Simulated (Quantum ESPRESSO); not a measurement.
Entries from a set of simulations; values are calculated unless marked as measured. Some values are withheld and marked by numbers in brackets.

## SrCl2 (Fm-3m): zone-centre phonons

It takes space group Fm-3m (No. 225, cubic). The conventional cell has a = 6.799 Å, b = 6.799 Å, c = 6.799 Å, α = 90.00°, β = 90.00°, γ = 90.00°. Nearest to Sr lie 8 Cl at 2.94 Å. Nearest to Cl lie 4 Sr at 2.94 Å. Farther neighbours and most contacts between anions are not listed.

```xyz
3
Lattice="-3.3995 0.0000 3.3995 0.0000 3.3995 3.3995 -3.3995 3.3995 0.0000" Properties=species:S:1:pos:R:3 pbc="T T T"
Sr    0.0000    0.0000    0.0000
Cl   -5.0992    5.0992    5.0992
Cl   -1.6997    1.6997    1.6997
```

| Property | Result |
| --- | --- |
| method | DFT LDA, scalar-relativistic, plane waves, PseudoDojo norm-conserving pseudopotentials |
| program | Quantum ESPRESSO 7.5 |
| settings of one run | cutoff 75 Ry, 8×8×8 k-mesh, fixed occupations, response threshold 1.00e-18, field response on, q point (0, 0, 0) |
| notes | These are harmonic frequencies at zero temperature: anharmonic shifts and linewidths and thermal expansion are left out. |
| space group after relaxation | Fm-3m |
| volume per atom | 26.2 Å³ |
| gap on the k-mesh | 5.10 eV |
| highest optical zone-centre mode (no LO-TO term) | 191.6 cm⁻¹ |
| lowest optical zone-centre mode | 155.3 cm⁻¹ |
| highest mode moved by the LO-TO term | [1] |
| mean high-frequency dielectric constant | 3.13 |
| largest Born charge in size (third of the trace) | 2.49 e |
| mean static dielectric constant | 7.23 |
| imaginary optical modes at the zone centre (no q mesh in this session) | none |

**Question.** What are the withheld values?

[1] highest mode moved by the LO-TO term (SrCl2): 236.1 cm⁻¹. Along the directions run, the highest mode that the macroscopic field moves lies at 236 cm⁻¹.

Measured cost of this study's runs, whether or not they are used above (LDA, SrCl2, 3 atoms), on shared hosts:

| program | run | k-mesh | cutoff | hardware | runs | wall time |
| --- | --- | --- | --- | --- | --- | --- |
| Quantum ESPRESSO's pw.x | SCF | 4×4×4 | 75 Ry | 4 MPI ranks of Arm Neoverse V2 | 1 | 5.3 s |
| Quantum ESPRESSO's pw.x | cell relaxation | 6×6×6 | 90 Ry | 4 MPI ranks of Arm Neoverse V2 | 1 | 65 s |
| Quantum ESPRESSO's pw.x | SCF | 8×8×8 | 75 Ry | 4 MPI ranks of Arm Neoverse V2 | 5 | 17 to 32 s each |
| Quantum ESPRESSO's ph.x | phonons by linear response | 8×8×8 | 75 Ry | 4 MPI ranks of Arm Neoverse V2 | 5 | 6.4 to 9.2 min each |
| Quantum ESPRESSO's dynmat.x | zone-centre modes, IR and Raman | 8×8×8 | 75 Ry | 1 thread of Arm Neoverse V2 | 2 | 0.47 to 0.54 s each |

Each time is that of one step. Some steps read the files of earlier runs, which need not all be listed here.

[Host names and launcher messages were left out of these logs when they were recorded.]

[Logs are printed without paths, hosts, clocks, repeated set-up lines and the standing remarks that a program may print on its own settings, such as how far it seeks lower states.]

[Hosts, paths, dates, database ids (printed as entryN), source tags and the programs' standing remarks are cut or masked in the printed files.]
